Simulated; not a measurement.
**Li (bcc): relaxation for a chemical potential**

Wanted: Li (bcc) at rest, in the settings of the defect cells.

Calculated with an electronic-structure code; plane-wave PAW DFT, r2SCAN; relaxation of a reference phase for chemical potentials; PAW set soft_1.

## Step 1: Set-up

Symmetry: Im-3m, No. 229, cubic system. The conventional cell has a = 3.509 Å, b = 3.509 Å, c = 3.509 Å, α = 90.00°, β = 90.00°, γ = 90.00°. Nearest to Li lie 8 Li at 3.04 Å.

## Step 2: Reference phase

Cell and atoms are relaxed together, until forces and stress fall under their thresholds.

File r2scan/input.yaml:

```yaml
crystal:
  lattice:
    - [-1.75465, 1.75465, 1.75465]
    - [1.75465, -1.75465, 1.75465]
    - [1.75465, 1.75465, -1.75465]
  atoms:
    - { symbol: Li, position: [0.0, 0.0, 0.0] }
basis:
  ecutwfc: 500
  xc_grid: 2
hamiltonian:
  xc: r2scan
  pseudopotentials: { kind: paw, paw: { folder: soft_1 } }
kpoints:
  mp_grid: { grid: [15, 15, 15] }
scf:
  occupations: { method: fermi_dirac, width: 0.05 }
  max_iter: 150
output:
  forces: true
  stress: true
relax:
  f_tol: 0.01
  max_steps: 60
  cell: {}
checkpoint:
  write: "../r2scan.run"
  compress: false
  write_wavefunctions: false
  write_every: 100000
```

Started as:

```bash
$ dft run input.yaml --threads 2 --pin off --max-ram 7536MiB --backend cpu --events-out ev --progress --plain --runs-dir out
```

Numbers of over 12 decimals in the logs are rounded to 6 here.

The log of the run:

```text
[... repeated set-up lines and file paths are left out, and long positions are rounded to six places ...]
Engine: dft, aarch64-unknown-linux-gnu
Pseudopotentials: kind: paw
Pseudopotential: Li, paw, valence charge 3, recommended cutoff 500 eV (meta_gga), soft_1/Li.paw
Functional definition: r2SCAN
  parameter k0 = 0.174
  parameter k1 = 0.065
  parameter a1 = 4.9479
  exchange = r2scan_x(k0 = k0, k1 = k1, a1 = a1)
  correlation = r2scan_c
Crystal: 1 atoms, lattice volume = 21.609 Å³
Basis set: ecut = 500 eV, 555 PW (Γ), exchange–correlation on 48×48×48 points (8 copies of the dense FFT grid, shifted against one another)
Bands: 6, of which v1, the nominal top of the filled ones, is band 2 counted from 1 (1 counted from 0)
Symmetry: 48 space group operations
Space group: Im-3m (ITA 229), of the structure as read, at distance tolerance 2.8e-5 Å
k-points: 120 of 3375
Non-local potential: Li, projectors of the file, l = 0: 3, l = 1: 2, l = 2: 1
PAW form: soft (Blöchl's): semilocal exchange-correlation on the pseudo side does not see the compensation charge
PAW one-centre angular grid: Li, 302 points (default); XC on 295 of its mesh's 2161 points in the sphere
Initial density: superposition of atomic densities (chi_scale 0.1, normalization cell)
Initial wavefunctions: pseudopotential atomic-orbital guess
Functional: x = r2scan, c = r2scan; τ floored in thin density (d = 2e-4 eV/Å³)
iter 1 solved again at ethr=1.27e-4 eV; its pass at ethr=3.10e-3 eV (dr2=3.81e-3 eV) is discarded
SCF iter   1: F=—  HF=-205.119664 eV  |F-HF|=—  |Δ(HF+E_count)|=         —  Δρ=3.81e-3  dr2=3.81e-3  dr2_τ=2.08e-4  ethr=1.27e-4  ⟨swp⟩=1.0  Hψ=7679  notcnv=0
preconditioner: auto → none  [metal: Δε(μ)=0.095 eV  Ē_g=11.161 eV  σ=0.050 eV  W_gap=0.38  n_scr=0 (ndim 8)  ℏωp=8.0 eV  f_vac=0.000  D(μ)=0.50/eV (n_scr^D=0)]
SCF iter   2: F=—  HF=-205.132541 eV  |F-HF|=—  |Δ(HF+E_count)|=   1.29e-2  Δρ=1.99e-3  dr2=1.02e-3  dr2_τ=3.34e-6  ethr=1.27e-4  ⟨swp⟩=3.0  Hψ=1430  notcnv=0
SCF iter   3: F=—  HF=-205.133725 eV  |F-HF|=—  |Δ(HF+E_count)|=   1.18e-3  Δρ=8.20e-5  dr2=1.63e-6  dr2_τ=2.57e-7  ethr=3.40e-5  ⟨swp⟩=3.0  Hψ=1133  notcnv=0
SCF iter   4: F=—  HF=-205.133727 eV  |F-HF|=—  |Δ(HF+E_count)|=   2.47e-6  Δρ=1.64e-5  dr2=1.74e-8  dr2_τ=1.49e-9  ethr=3.33e-9  ⟨swp⟩=3.7  Hψ=1601  notcnv=0
SCF iter   5: F=-205.133727 eV  HF=-205.133727 eV  |F-HF|=2.35e-10  |Δ(HF+E_count)|=   6.58e-8  Δρ=1.90e-6  dr2=5.31e-10  dr2_τ=1.97e-11  ethr=5.81e-10  ⟨swp⟩=1.0  Hψ=1992  notcnv=0
SCF 1 converged in 5 iterations: F = -205.133727 eV  dr2 = 5.31e-10
  greatest PAW one-centre occupation: 0.999 electrons in one spin orbital (limit 2), on the Li atom at site 0 (counted from 0), in its partial waves of l = 0
relax step   1: F+E_penalty+E_count = -205.13372711 eV  Δ(F+E_penalty+E_count) = +0.000e0 eV  max|allowed force component| = 0.000e0 eV/Å  Δτ_max = 0.0000 Å  P = -0.359 GPa  Ω = 21.609 Å³  (5 SCF iters, dr2 threshold 1.00e-7 eV, accepted)
[... the SCF cycles and remarks between the steps are left out from here to the last step ...]
relax step   2: F+E_penalty+E_count = -205.13419822 eV  Δ(F+E_penalty+E_count) = -4.711e-4 eV  max|allowed force component| = 0.000e0 eV/Å  Δτ_max = 0.0000 Å  P = -0.212 GPa  Ω = 21.346 Å³  energy of the carried Pulay correction = +1.830e-6 eV  (3 SCF iters, dr2 threshold 1.00e-7 eV, accepted)
relax step   3: F+E_penalty+E_count = -205.13443714 eV  Δ(F+E_penalty+E_count) = -2.389e-4 eV  max|allowed force component| = 0.000e0 eV/Å  Δτ_max = 0.0000 Å  P = +0.008 GPa  Ω = 20.978 Å³  energy of the carried Pulay correction = +4.430e-6 eV  (3 SCF iters, dr2 threshold 1.00e-7 eV, accepted)
Initial wavefunctions: pseudopotential atomic-orbital guess (no wavefunctions were taken with the density)
iter 1 solved again at ethr=6.49e-10 eV; its pass at ethr=3.10e-3 eV (dr2=1.95e-8 eV) is discarded
SCF iter   1: F=—  HF=-205.134432 eV  |F-HF|=—  |Δ(HF+E_count)|=         —  Δρ=8.11e-6  dr2=8.88e-9  dr2_τ=4.30e-9  ethr=6.49e-10  ⟨swp⟩=3.0  Hψ=8311  notcnv=0
SCF iter   2: F=—  HF=-205.134432 eV  |F-HF|=—  |Δ(HF+E_count)|=   2.28e-7  Δρ=4.10e-6  dr2=3.08e-9  dr2_τ=2.26e-11  ethr=2.96e-10  ⟨swp⟩=2.0  Hψ=908  notcnv=0
SCF iter   3: F=—  HF=-205.134432 eV  |F-HF|=—  |Δ(HF+E_count)|=   5.87e-9  Δρ=4.65e-7  dr2=2.56e-11  dr2_τ=3.37e-12  ethr=1.03e-10  ⟨swp⟩=2.0  Hψ=903  notcnv=0
SCF iter   4: F=-205.134432 eV  HF=-205.134432 eV  |F-HF|=4.29e-12  |Δ(HF+E_count)|=  1.14e-10  Δρ=1.21e-7  dr2=1.30e-12  dr2_τ=9.71e-14  ethr=1.00e-12  ⟨swp⟩=4.0  Hψ=1644  notcnv=0
SCF 4 converged in 4 iterations: F = -205.134432 eV  dr2 = 1.30e-12
relax step   4: F+E_penalty+E_count = -205.13443225 eV  Δ(F+E_penalty+E_count) = +4.887e-6 eV  max|allowed force component| = 0.000e0 eV/Å  Δτ_max = 0.0000 Å  P = +0.009 GPa  Ω = 20.978 Å³  stress off target by 8.91e-3 GPa  SCF on the basis re-selected at this cell (its energy is not comparable with the rows above)  (4 SCF iters)
basis re-selected at this cell: Δ(F+E_penalty+E_count) = +4.887e-6 eV, ΔP = +0.001 GPa vs the last step (what re-selecting the basis moved, of the pressure what is left beyond the Pulay correction that the steps carried, after the strain that the cell walked [...]
SCF converged after 4 iterations
Free energy (F): -205.134432 eV
Harris-Foulkes:  -205.134432 eV  (|F-HF|=4.29e-12)
Internal energy: -205.130362 eV  (E = F + TS)
E sigma→0 (E₀):  -205.132397 eV
Entropy (-TS):   -0.004070 eV (-4.070 meV/atom)
Fermi energy:    0.987809 eV
--- Per-component energies (eV) ---
  E_band       = -94.934062
  E_kinetic    = 15.562558
  E_local      = -141.175340  (includes V_loc(G=0)·N_el)
  E_nonlocal   = -19.840886
  E_hartree    = 40.751581
  E_xc         = -7.812364
  E_vxc        = -11.059033  (∫ρ·V_xc dr)
  E_paw        = -24.751949  (= ΣΔE_a)
  E_vpaw       = -20.526559  (= ΣTr[D̂ρ^β])
  E_aug_tail   = 0.000143  (compensation charges beyond the density's cutoff)
  E_vtau       = 0.601879  (kinetic-family band-sum trace: ∫τ·v_τ [+ j·A + Jᵃ·Aᵃ] dr)
  E_ewald      = -67.864106
  E_smearing   = -0.004070  (= −TS)
  E_closure    = -0.000000  (closes the sum)
  Σ components = -205.134432   (vs F -205.134432, Δ=0.00e0)
--- Forces (eV/Å), atoms counted from 1 ---
  atom   1  Li     0.00000000    -0.00000000     0.00000000
  max |Σ_I F_I| component: 3.27e-33 eV/Å
--- Stress (GPa, compression-positive) ---
        0.008910      -0.000000       0.000000
       -0.000000       0.008910      -0.000000
       -0.000000       0.000000       0.008910
  P = ⅓ Tr σ = 0.0089 GPa (0.089 kbar)
--- Relaxed structure (3 steps of the walk, 3 accepted, 1 SCFs on fresh bases) ---
  F+E_penalty+E_count = -205.13443225 eV   max|allowed force component| = 0.000e0 eV/Å   (the final SCF, on the basis selected at the relaxed cell)
  cell:  # Å, volume = 20.9784 Å³
    - [-1.737417, 1.737417, 1.737417]
    - [1.737417, -1.737417, 1.737417]
    - [1.737417, 1.737417, -1.737417]
  atoms:
    - { symbol: Li, position: [0.0, 0.0, 0.0] }
```

The job ended after 3.8 s (2 threads of Arm Neoverse V2, shared host; peak memory 0.28 GiB).

Relaxation path:

| step | energy less that of the first step (eV) | largest force component (eV/Å) | pressure (GPa) | volume (Å³) |
| --- | --- | --- | --- | --- |
| 1 | 0.0000 | 0.0000 | -0.36 | 21.61 |
| 2 | -0.0005 | 0.0000 | -0.21 | 21.35 |
| 3 | -0.0007 | 0.0000 | 0.01 | 20.98 |
| 4* | -0.0007 | 0.0000 | 0.01 | 20.98 |

Relaxation steps marked * repeat the geometry before them on a plane-wave basis chosen anew for their cell, so energy and pressure can jump there.

| conventional cell, symmetrised | before | after | change |
| --- | --- | --- | --- |
| a (Å) | 3.509 | 3.475 | -1.0 % |
| b (Å) | 3.509 | 3.475 | -1.0 % |
| c (Å) | 3.509 | 3.475 | -1.0 % |
| volume (Å³/atom) | 21.61 | 20.98 | -2.9 % |

The relaxed structure:

```cif
data_structure
_symmetry_space_group_name_H-M 'P 1'
_symmetry_Int_Tables_number 1
_cell_length_a 3.0093
_cell_length_b 3.0093
_cell_length_c 3.0093
_cell_angle_alpha 109.471
_cell_angle_beta 109.471
_cell_angle_gamma 109.471
_cell_volume 20.98
loop_
_atom_site_label
_atom_site_type_symbol
_atom_site_fract_x
_atom_site_fract_y
_atom_site_fract_z
_atom_site_occupancy
Li1 Li 0.00000 0.00000 0.00000 1
```

This step gave:

```yaml
energy_per_atom_on_the_program_s_zero: -205.1324 eV
```

The relaxation ends with a pressure of 0.01 GPa.

## Step 3: What came out

| Property | Result |
| --- | --- |
| volume per atom, start and end | 21.61 and 20.98 Å³ |
| cell vectors at the end, lengths | 3.009, 3.009, 3.009 Å |

The cell shrank by 2.9 % in volume. The energy per atom is on the program's own zero and has a meaning only in differences between runs alike.

[Logs are printed without paths, hosts, clocks, repeated set-up lines and the standing remarks that a program may print on its own settings, such as how far it seeks lower states.]

[Elemental Th, Pa, Ac and Ra were run at their measured lattice, without relaxation.]

[Hosts, paths, dates, database ids (printed as entryN), source tags and the programs' standing remarks are cut or masked in the printed files.]
